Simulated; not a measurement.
## ScTaPb2O6: unfolded bands

The structure is cubic, space group Fm-3m (No. 225). Conventional cell: a = 8.211 Å, b = 8.211 Å, c = 8.211 Å, α = 90.00°, β = 90.00°, γ = 90.00°. Pb has 12 O at 2.90 Å nearest. Nearest to Ta lie 6 O at 2.00 Å. Sc has 6 O at 2.10 Å nearest. Nearest to O lie 1 Ta at 2.00 Å and 1 Sc at 2.10 Å. Farther neighbours and most contacts between anions are not listed.

```
method                                                                                                  : DFT, r2SCAN, plane-wave PAW, default files, scalar-relativistic (and 1 further level or step)
program                                                                                                 : unnamed code
settings of one run                                                                                     : cutoff 500 eV, 6×6×6 k-mesh, Fermi-Dirac occupations, smearing width 0.02 eV, photon energies (21.2, 150, 1486.7, 8047.8, 9251.7) eV, gaussian fwhm 0.6 eV, lorentzian fwhm at zero 0.05 eV, lorentzian slope 0.08 eV per eV, sample temperature 77 K, light unpolarised, analyser angle 45 deg from the beam (unpolarised) or the polarisation (linear), emission gaussian fwhm 0.2 eV, DOS k mesh 8×8×8, DOS method tetrahedron, spectral half width 0.2 eV, supercell matrix ([0, 1, 1], [1, 0, 1], [1, 1, 0]), primitive lattice ([4.105256, 0.0, 0.0], [0.0, 4.105256, 0.0], [0.0, 0.0, 4.105256]) Å, paw
cost                                                                                                    : 2 runs, 67 s in all on 2 threads of Arm Neoverse V1, shared host (the runs of this entry)
notes                                                                                                   : At 1486.7 eV the valence spectrum has its highest listed peaks within 13 eV at 0.9 eV (O 2p), 1.9 eV (mixed, O 2p leading), 3.8 eV (Ta 5d) and 7.0 eV (Pb 6s), and the deeper Pb 5d line at 16.2 eV is higher still (without the spin–orbit splitting that a measurement shows). Spin–orbit coupling is left out, which matters for the heavy atoms here. Semilocal Kohn–Sham gaps are too small.
least gap of the main run, on its meshes and path                                                       : 3.05 eV
valence top among the solved points                                                                     : 0.00 eV, weight 0.98 at (0.00, 0.50, 0.00) of the small cell's zone
conduction bottom among the solved points                                                               : 3.05 eV, weight 1.00 at (0.00, 0.50, 0.00) of the small cell's zone
weight of the stored levels near the edges (6 eV each way at most) held by levels of under half a state : 11 %, in 8.6 levels a point
strongest listed peak within 13 eV of the zero, at 1486.7 eV                                            : 3.8 eV binding, mostly Ta 5d
strongest listed peak within 13 eV of the zero, at 21.2 eV                                              : 0.8 eV binding, mostly O 2p
Ta 5d centre of the filled part                                                                         : -6.19 eV (2.8 states an atom)
```

In ScTaPb2O6, 76 % of the unfolded weight of the stored levels near the edges (6 eV each way at most) lies in levels of weight 0.8 or more, which follow one band of the small cell, and 11 % in levels under 0.5; close or degenerate levels can share a band's weight without a visible splitting, and the cell has a gap of 3.05 eV. At 21.2 eV the valence spectrum has its highest listed peaks within 10.8 eV at 0.8 eV (O 2p), 1.8 eV (O 2p), 2.7 eV (O 2p) and 3.8 eV (O 2p).

### ScAl3: unfolded bands

Symmetry: Pm-3m, No. 221, cubic system. The conventional cell has a = 4.088 Å, b = 4.088 Å, c = 4.088 Å, α = 90.00°, β = 90.00°, γ = 90.00°. Nearest to Sc lie 12 Al at 2.89 Å. Nearest to Al lie 8 Al at 2.89 Å and 4 Sc at 2.89 Å. Farther neighbours are not listed.

```
method                                                                                                  : DFT, PBE, plane-wave PAW, default files, scalar-relativistic (and 1 further level or step)
program                                                                                                 : unnamed code
settings of one run                                                                                     : cutoff 420 eV, 8×8×8 k-mesh, Fermi-Dirac occupations, smearing width 0.05 eV, photon energies (21.2, 60, 1486.7, 8047.8) eV, gaussian fwhm 0.1 eV, lorentzian fwhm at zero 0.05 eV, lorentzian slope 0.08 eV per eV, sample temperature 77 K, light linear, emission gaussian fwhm 0.2 eV, DOS k mesh 12×12×12, DOS method tetrahedron, spectral half width 0.08 eV, supercell matrix ([-1, 1, 1], [1, -1, 1], [1, 1, -1]), paw
cost                                                                                                    : 2 runs, 8.3 s in all on 2 threads of Arm Neoverse V1, shared host (the runs of this entry)
notes                                                                                                   : At 1486.7 eV the valence spectrum has its highest listed peaks within 13 eV at 1.6 eV (mixed, Al 3s leading), 3.1 eV (Al 3s), 3.4 eV (Al 3s), 5.0 eV (Al 3s) and 8.1 eV (Al 3s), and the deeper Sc 3p line at 27.7 eV is higher still (without the spin–orbit splitting that a measurement shows).
least gap of the main run, on its meshes and path                                                       : under 0.05 eV or none
weight of the stored levels near the edges (6 eV each way at most) held by levels of under half a state : 56 %, in 6.1 levels a point
strongest listed peak within 13 eV of the zero, at 1486.7 eV                                            : 5.0 eV binding, mostly Al 3s
strongest listed peak within 13 eV of the zero, at 21.2 eV                                              : 1.6 eV binding, mostly Sc 3d
Sc 3d centre of the filled part                                                                         : -2.26 eV (2.3 states an atom)
```

In ScAl3, 14 % of the unfolded weight of the stored levels near the edges (6 eV each way at most) lies in levels of weight 0.8 or more, which follow one band of the small cell, and 56 % in levels under 0.5; close or degenerate levels can share a band's weight without a visible splitting, and the cell has no clear gap on its mesh. At 21.2 eV the valence spectrum has its highest listed peaks within 10.8 eV at 0.4 eV (Sc 3d), 1.6 eV (Sc 3d) and 4.8 eV (Sc 3d).

[Logs are printed without paths, hosts, clocks, repeated set-up lines and the standing remarks that a program may print on its own settings, such as how far it seeks lower states.]

[Hosts, paths, dates, database ids (printed as entryN), source tags and the programs' standing remarks are cut or masked in the printed files.]

[Maps of the electrostatic potential energy from the program leave out the sawtooth potential of an applied field or a dipole correction, so their vacuum need not be flat; work functions include it.]
